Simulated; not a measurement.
# Preparing Ta2Cd2O7 (Fd-3m) as a host crystal

Aim: the runs on the perfect crystal Ta2Cd2O7 (Fd-3m) that a defect calculation needs first.

Program: an electronic-structure code. Level of theory: plane-wave PAW DFT, r2SCAN; relaxation of the host's cell and atoms, in the first sound run; inputs show where later runs differ. Results are calculated unless marked as measured.

## (1) Starting point

The structure is cubic, space group Fd-3m (No. 227). Conventional cell: a = 10.409 Å, b = 10.409 Å, c = 10.409 Å, α = 90.00°, β = 90.00°, γ = 90.00°. Nearest to Ta lie 6 O at 1.97 Å. Nearest to Cd lie 8 O at 2.25 to 2.64 Å. Nearest to O lie 2 Ta at 1.97 Å and 2 Cd at 2.64 Å. O has 4 Cd at 2.25 Å nearest. Farther neighbours and most contacts between anions are not listed.

## (2) Host cell relaxation

Cell and atoms are relaxed together, until forces and stress fall under their thresholds.

Input file cell/input.yaml:

```yaml
crystal:
  lattice:
    - [0.0, 5.2047298, 5.2047298]
    - [5.2047298, 0.0, 5.2047298]
    - [5.2047298, 5.2047298, 0.0]
  atoms:
    - { symbol: Ta, position: [0.625, 0.625, 0.625] }
    - { symbol: Ta, position: [0.125, 0.625, 0.625] }
    - { symbol: Ta, position: [0.625, 0.625, 0.125] }
    - { symbol: Ta, position: [0.625, 0.125, 0.625] }
    - { symbol: Cd, position: [0.125, 0.125, 0.125] }
    - { symbol: Cd, position: [0.625, 0.125, 0.125] }
    - { symbol: Cd, position: [0.125, 0.125, 0.625] }
    - { symbol: Cd, position: [0.125, 0.625, 0.125] }
    - { symbol: O, position: [0.55714662, 0.55714662, 0.94285338] }
    - { symbol: O, position: [0.30714662, 0.30714662, 0.69285338] }
    - { symbol: O, position: [0.94285338, 0.55714662, 0.94285338] }
    - { symbol: O, position: [0.94285338, 0.55714662, 0.55714662] }
    - { symbol: O, position: [0.55714662, 0.94285338, 0.94285338] }
    - { symbol: O, position: [0.55714662, 0.94285338, 0.55714662] }
    - { symbol: O, position: [0.30714662, 0.69285338, 0.30714662] }
    - { symbol: O, position: [0.69285338, 0.30714662, 0.69285338] }
    - { symbol: O, position: [0.25, 0.25, 0.25] }
    - { symbol: O, position: [0.0, 0.0, 0.0] }
    - { symbol: O, position: [0.94285338, 0.94285338, 0.55714662] }
    - { symbol: O, position: [0.69285338, 0.30714662, 0.30714662] }
    - { symbol: O, position: [0.30714662, 0.69285338, 0.69285338] }
    - { symbol: O, position: [0.69285338, 0.69285338, 0.30714662] }
basis:
  ecutwfc: 500
  xc_grid: 2
hamiltonian:
  xc: r2scan
kpoints:
  mp_grid: { grid: [5, 5, 5] }
scf:
  occupations: { method: fixed }
  max_iter: 100
relax:
  f_tol: 0.005
  max_steps: 60
  cell: {}
output:
  forces: true
  stress: true
checkpoint:
  write: "../cell.run"
  compress: false
  write_wavefunctions: false
  write_every: 100000
```

Command:

```console
> dft run input.yaml --threads 4 --pin off --max-ram 13189MiB --backend cpu --events-out ev --progress --plain --runs-dir out
```

Numbers of over 12 decimals in the logs are rounded to 6 here.

What it wrote:

```text
[... repeated set-up lines and file paths are left out, and long positions are rounded to six places ...]
Engine: dft, aarch64-unknown-linux-gnu
Pseudopotentials: kind: paw
Pseudopotential: Ta, paw, valence charge 13, recommended cutoff 500 eV (meta_gga), Ta.paw
Pseudopotential: Cd, paw, valence charge 20, recommended cutoff 500 eV (meta_gga), Cd.paw
Pseudopotential: O, paw, valence charge 6, recommended cutoff 500 eV (meta_gga), O.paw
Functional definition: r2SCAN
  parameter k0 = 0.174
  parameter k1 = 0.065
  parameter a1 = 4.9479
  exchange = r2scan_x(k0 = k0, k1 = k1, a1 = a1)
  correlation = r2scan_c
Crystal: 22 atoms, lattice volume = 281.984 Å³
Basis set: ecut = 500 eV, 7239 PW (Γ), exchange–correlation on 108×108×108 points (8 copies of the dense FFT grid, shifted against one another)
Bands: 130, of which v1, the nominal top of the filled ones, is band 108 counted from 1 (107 counted from 0)
Symmetry: 48 space group operations
Space group: Fd-3m (ITA 227), of the structure as read, at distance tolerance 6.6e-5 Å
k-points: 10 of 125
Non-local potential: Ta, projectors of the file, l = 0: 3, l = 1: 2, l = 2: 2, l = 3: 1
Non-local potential: Cd, projectors of the file, l = 0: 3, l = 1: 2, l = 2: 2, l = 3: 1
Non-local potential: O, projectors of the file, l = 0: 2, l = 1: 2, l = 2: 1
PAW form: soft (Blöchl's): semilocal exchange-correlation on the pseudo side does not see the compensation charge
PAW frozen core: Ta, regenerated for the run's functional (the file was generated under x = pbe(κ = 0.804, μ = 0.219515), c = pbe(β = 0.066725))
PAW frozen core: Cd, regenerated for the run's functional (the file was generated under x = pbe(κ = 0.804, μ = 0.219515), c = pbe(β = 0.066725))
PAW frozen core: O, regenerated for the run's functional (the file was generated under x = pbe(κ = 0.804, μ = 0.219515), c = pbe(β = 0.066725))
PAW one-centre angular grid: Ta, 590 points (default); XC on 160 Gauss nodes
PAW one-centre angular grid: Cd, 590 points (default); XC on 160 Gauss nodes
PAW one-centre angular grid: O, 302 points (default); XC on 160 Gauss nodes
Initial density: superposition of atomic densities (neutral atoms: chi_scale 0, normalization atom), corrected by the library's trained network
Initial wavefunctions: pseudopotential atomic-orbital guess
Functional: x = r2scan, c = r2scan; τ floored in thin density (d = 2e-4 eV/Å³)
SCF iter   1: F=—  HF=-80828.608090 eV  |F-HF|=—  |Δ(HF+E_count)|=         —  Δρ=1.19e-2  dr2=4.73e-1  dr2_τ=1.20e0  ethr=1.77e-3  ⟨swp⟩=4.8  Hψ=3914  notcnv=0  defer=187
preconditioner: auto → Resta (q_TF=auto, 2.610 Å⁻¹)  ε∞=5.6  [insulator: Δε(μ)=2.763 eV  Ē_g=12.668 eV  n_scr=64 (ndim 8)  ℏωp=27.3 eV  f_vac=0.049  ε∞_Penn≈5.6]
SCF iter   2: F=—  HF=-80828.807326 eV  |F-HF|=—  |Δ(HF+E_count)|=   1.99e-1  Δρ=6.10e-3  dr2=4.92e-2  dr2_τ=2.13e-2  ethr=2.19e-4  ⟨swp⟩=2.7  Hψ=2245  notcnv=0  defer=183
SCF iter   3: F=—  HF=-80828.809516 eV  |F-HF|=—  |Δ(HF+E_count)|=   2.19e-3  Δρ=2.67e-3  dr2=1.39e-2  dr2_τ=1.88e-3  ethr=2.28e-5  ⟨swp⟩=2.4  Hψ=1819  notcnv=0  defer=197
SCF iter   4: F=—  HF=-80828.809490 eV  |F-HF|=—  |Δ(HF+E_count)|=   2.60e-5  Δρ=8.45e-4  dr2=1.32e-3  dr2_τ=3.60e-4  ethr=6.45e-6  ⟨swp⟩=2.7  Hψ=1823  notcnv=0  defer=196
SCF iter   5: F=—  HF=-80828.809424 eV  |F-HF|=—  |Δ(HF+E_count)|=   6.57e-5  Δρ=2.07e-4  dr2=1.10e-4  dr2_τ=1.36e-5  ethr=6.13e-7  ⟨swp⟩=2.0  Hψ=1797  notcnv=0  defer=169
SCF iter   6: F=—  HF=-80828.809500 eV  |F-HF|=—  |Δ(HF+E_count)|=   7.62e-5  Δρ=6.49e-5  dr2=1.25e-5  dr2_τ=9.79e-7  ethr=5.11e-8  ⟨swp⟩=2.0  Hψ=1790  notcnv=0  defer=152
SCF iter   7: F=—  HF=-80828.809308 eV  |F-HF|=—  |Δ(HF+E_count)|=   1.92e-4  Δρ=1.65e-5  dr2=6.84e-7  dr2_τ=5.93e-8  ethr=5.80e-9  ⟨swp⟩=2.0  Hψ=2034  notcnv=0  defer=150
SCF iter   8: F=-80828.809308 eV  HF=-80828.809308 eV  |F-HF|=2.61e-8  |Δ(HF+E_count)|=   2.04e-7  Δρ=4.95e-6  dr2=7.29e-8  dr2_τ=4.63e-9  ethr=4.63e-11  ⟨swp⟩=4.0  Hψ=4120  notcnv=0
SCF 1 converged in 8 iterations: F = -80828.809308 eV  dr2 = 7.29e-8
  greatest PAW one-centre occupation: 1.002 electrons in one spin orbital (limit 2), on the Cd atom at site 6 (counted from 0), in its partial waves of l = 1
relax step   1: F+E_penalty+E_count = -80828.80930812 eV  Δ(F+E_penalty+E_count) = +0.000e0 eV  max|allowed force component| = 4.072e-2 eV/Å  Δτ_max = 0.0000 Å  P = -1.097 GPa  Ω = 281.984 Å³  (8 SCF iters, dr2 threshold 1.00e-7 eV, accepted)
[... the SCF cycles and remarks between the steps are left out from here to the last step ...]
relax step   2: F+E_penalty+E_count = -80828.81499587 eV  Δ(F+E_penalty+E_count) = -5.688e-3 eV  max|allowed force component| = 3.859e-3 eV/Å  Δτ_max = 0.0021 Å  P = +0.281 GPa  Ω = 280.005 Å³  energy of the carried Pulay correction = +1.164e-3 eV  (6 SCF iters, dr2 threshold 2.20e-6 eV, accepted)
relax step   3: F+E_penalty+E_count = -80828.81516154 eV  Δ(F+E_penalty+E_count) = -1.657e-4 eV  max|allowed force component| = 4.701e-4 eV/Å  Δτ_max = 0.0014 Å  P = -0.002 GPa  Ω = 280.490 Å³  energy of the carried Pulay correction = +8.783e-4 eV  (6 SCF iters, dr2 threshold 1.98e-7 eV, accepted)
Initial wavefunctions: pseudopotential atomic-orbital guess (no wavefunctions were taken with the density)
iter 1 solved again at ethr=2.10e-8 eV; its pass at ethr=3.10e-3 eV (dr2=4.54e-5 eV) is discarded
SCF iter   1: F=—  HF=-80828.814360 eV  |F-HF|=—  |Δ(HF+E_count)|=         —  Δρ=1.84e-5  dr2=1.54e-7  dr2_τ=5.98e-7  ethr=2.10e-8  ⟨swp⟩=4.0  Hψ=7253  notcnv=0  defer=197
SCF iter   2: F=—  HF=-80828.814211 eV  |F-HF|=—  |Δ(HF+E_count)|=   1.49e-4  Δρ=9.40e-6  dr2=4.21e-8  dr2_τ=3.42e-8  ethr=7.14e-11  ⟨swp⟩=2.2  Hψ=2227  notcnv=0  defer=150
SCF iter   3: F=—  HF=-80828.814211 eV  |F-HF|=—  |Δ(HF+E_count)|=   5.41e-8  Δρ=3.13e-6  dr2=1.06e-8  dr2_τ=4.64e-9  ethr=1.95e-11  ⟨swp⟩=2.0  Hψ=1898  notcnv=0  defer=150
SCF iter   4: F=—  HF=-80828.814211 eV  |F-HF|=—  |Δ(HF+E_count)|=   4.77e-9  Δρ=5.24e-7  dr2=1.13e-9  dr2_τ=3.65e-11  ethr=4.89e-12  ⟨swp⟩=2.0  Hψ=1577  notcnv=0  defer=150
SCF iter   5: F=—  HF=-80828.814211 eV  |F-HF|=—  |Δ(HF+E_count)|=  1.60e-10  Δρ=3.29e-7  dr2=2.50e-10  dr2_τ=4.31e-11  ethr=1.00e-12  ⟨swp⟩=4.5  Hψ=4229  notcnv=0
SCF iter   6: F=-80828.814211 eV  HF=-80828.814211 eV  |F-HF|=5.82e-11  |Δ(HF+E_count)|=  1.46e-11  Δρ=1.86e-7  dr2=8.12e-11  dr2_τ=1.33e-11  ethr=1.00e-12  ⟨swp⟩=4.0  Hψ=3494  notcnv=0
SCF 4 converged in 6 iterations: F = -80828.814211 eV  dr2 = 8.12e-11
relax step   4: F+E_penalty+E_count = -80828.81421095 eV  Δ(F+E_penalty+E_count) = +9.506e-4 eV  max|allowed force component| = 5.193e-4 eV/Å  Δτ_max = 0.0000 Å  P = +0.000 GPa  Ω = 280.490 Å³  stress off target by 1.23e-4 GPa  SCF on the basis re-selected at this cell (its energy is not comparable with the rows above)  (6 SCF iters)
basis re-selected at this cell: Δ(F+E_penalty+E_count) = +9.506e-4 eV, ΔP = +0.002 GPa vs the last step (what re-selecting the basis moved, of the pressure what is left beyond the Pulay correction that the steps carried, after the strain that the cell walked [...]
SCF converged after 6 iterations
Free energy (F): -80828.814211 eV
Harris-Foulkes:  -80828.814211 eV  (|F-HF|=5.82e-11)
Internal energy: -80828.814211 eV  (E = F + TS)
E sigma→0 (E₀):  -80828.814211 eV
Fermi energy:    9.194136 eV
--- Per-component energies (eV) ---
  E_band       = -2651.262030
  E_kinetic    = 5947.335543
  E_local      = -20253.934668  (includes V_loc(G=0)·N_el)
  E_nonlocal   = 869.333532
  E_hartree    = 8590.639307
  E_xc         = -2513.845631
  E_vxc        = -3340.738199  (∫ρ·V_xc dr)
  E_paw        = -52367.401916  (= ΣΔE_a)
  E_vpaw       = -3261.327773  (= ΣTr[D̂ρ^β])
  E_aug_tail   = 0.013280  (compensation charges beyond the density's cutoff)
  E_vtau       = 206.777214  (kinetic-family band-sum trace: ∫τ·v_τ [+ j·A + Jᵃ·Aᵃ] dr)
  E_ewald      = -21095.222282
  E_core_change = -5.731377  (= ΣΔE_core)
  E_smearing   = -0.000000  (= −TS)
  E_closure    = -0.000000  (closes the sum)
  Σ components = -80828.814211   (vs F -80828.814211, Δ=0.00e0)
--- Forces (eV/Å), atoms counted from 1 ---
  atom   1  Ta     0.00000000    -0.00000000    -0.00000000
  atom   2  Ta     0.00000000     0.00000000     0.00000000
  atom   3  Ta     0.00000000    -0.00000000    -0.00000000
  atom   4  Ta     0.00000000    -0.00000000    -0.00000000
  atom   5  Cd     0.00000000     0.00000000    -0.00000000
  atom   6  Cd     0.00000000    -0.00000000    -0.00000000
  atom   7  Cd     0.00000000    -0.00000000     0.00000000
  atom   8  Cd     0.00000000    -0.00000000    -0.00000000
  atom   9  O     -0.00000000     0.00000000    -0.00051928
  atom  10  O      0.00000000    -0.00000000    -0.00051928
  atom  11  O      0.00000000     0.00051928     0.00000000
  atom  12  O     -0.00051928    -0.00000000    -0.00000000
  atom  13  O      0.00051928    -0.00000000    -0.00000000
  atom  14  O      0.00000000    -0.00051928     0.00000000
  atom  15  O     -0.00000000    -0.00051928     0.00000000
  atom  16  O     -0.00000000     0.00051928    -0.00000000
  atom  17  O      0.00000000     0.00000000    -0.00000000
  atom  18  O      0.00000000    -0.00000000     0.00000000
  atom  19  O     -0.00000000     0.00000000     0.00051928
  atom  20  O     -0.00051928     0.00000000     0.00000000
  atom  21  O      0.00051928     0.00000000     0.00000000
  atom  22  O      0.00000000    -0.00000000     0.00051928
  max |Σ_I F_I| component: 4.41e-18 eV/Å
--- Stress (GPa, compression-positive) ---
        0.000123      -0.000000      -0.000000
       -0.000000       0.000123       0.000000
       -0.000000      -0.000000       0.000123
  P = ⅓ Tr σ = 0.0001 GPa (0.001 kbar)
--- Relaxed structure (3 steps of the walk, 3 accepted, 1 SCFs on fresh bases) ---
  F+E_penalty+E_count = -80828.81421095 eV   max|allowed force component| = 5.193e-4 eV/Å   (the final SCF, on the basis selected at the relaxed cell)
  cell:  # Å, volume = 280.4896 Å³
    - [0, 5.195519, 5.195519]
    - [5.195519, 0, 5.195519]
    - [5.195519, 5.195519, 0]
  atoms:
    - { symbol: Ta, position: [0.625000, 0.625000, 0.625000] }
    - { symbol: Ta, position: [0.125, 0.625000, 0.625000] }
    - { symbol: Ta, position: [0.625000, 0.625000, 0.125] }
    - { symbol: Ta, position: [0.625000, 0.125, 0.625000] }
    - { symbol: Cd, position: [0.125, 0.125, 0.125] }
    - { symbol: Cd, position: [0.625000, 0.125, 0.125] }
    - { symbol: Cd, position: [0.125, 0.125, 0.625000] }
    - { symbol: Cd, position: [0.125, 0.625000, 0.125] }
    - { symbol: O, position: [0.557078, 0.557078, 0.942922] }
    - { symbol: O, position: [0.307078, 0.307078, 0.692922] }
    - { symbol: O, position: [0.942922, 0.557078, 0.942922] }
    - { symbol: O, position: [0.942922, 0.557078, 0.557078] }
    - { symbol: O, position: [0.557078, 0.942922, 0.942922] }
    - { symbol: O, position: [0.557078, 0.942922, 0.557078] }
    - { symbol: O, position: [0.307078, 0.692922, 0.307078] }
    - { symbol: O, position: [0.692922, 0.307078, 0.692922] }
    - { symbol: O, position: [0.25, 0.25, 0.25] }
    - { symbol: O, position: [0, 0, 0] }
    - { symbol: O, position: [0.942922, 0.942922, 0.557078] }
    - { symbol: O, position: [0.692922, 0.307078, 0.307078] }
    - { symbol: O, position: [0.307078, 0.692922, 0.692922] }
    - { symbol: O, position: [0.692922, 0.692922, 0.307078] }
```

Run time: 50 s. Hardware: 4 threads of Arm Neoverse V1, shared host; peak memory 1.5 GiB; 3.3 min of CPU time.

The steps of the relaxation:

```
step  energy less that of the first step (eV)  largest force component (eV/Å)  pressure (GPa)  volume (Å³)
   1                                   0.0000                          0.0407           -1.10       281.98
   2                                  -0.0057                          0.0039            0.28       280.00
   3                                  -0.0059                          0.0005            0.00       280.49
  4*                                  -0.0049                          0.0005            0.00       280.49
```

Relaxation steps marked * repeat the geometry before them on a plane-wave basis chosen anew for their cell, so energy and pressure can jump there.

Forces are held to the 48 operations that the run works with; a distortion that breaks them can't arise in this run.

```
conventional cell, symmetrised  before   after  change
                         a (Å)  10.409  10.391  -0.2 %
                         b (Å)  10.409  10.391  -0.2 %
                         c (Å)  10.409  10.391  -0.2 %
              volume (Å³/atom)   12.82   12.75  -0.5 %
```

This step gave:

```yaml
pressure: 1.23e-4 GPa
```

The relaxation ends with a largest force component of 5.2e-4 eV/Å and a pressure of 0.00 GPa.

(Continued in part 2 of 4.)

[Logs are printed without paths, hosts, clocks, repeated set-up lines and the standing remarks that a program may print on its own settings, such as how far it seeks lower states.]

[Hosts, paths, dates, database ids (printed as entryN), source tags and the programs' standing remarks are cut or masked in the printed files.]

[Runs of the host that timed out are not shown.]

[For some hosts the program warned that the k-mesh of the response run may be too coarse for force constants and the static dielectric constant; such warnings are not always shown.]
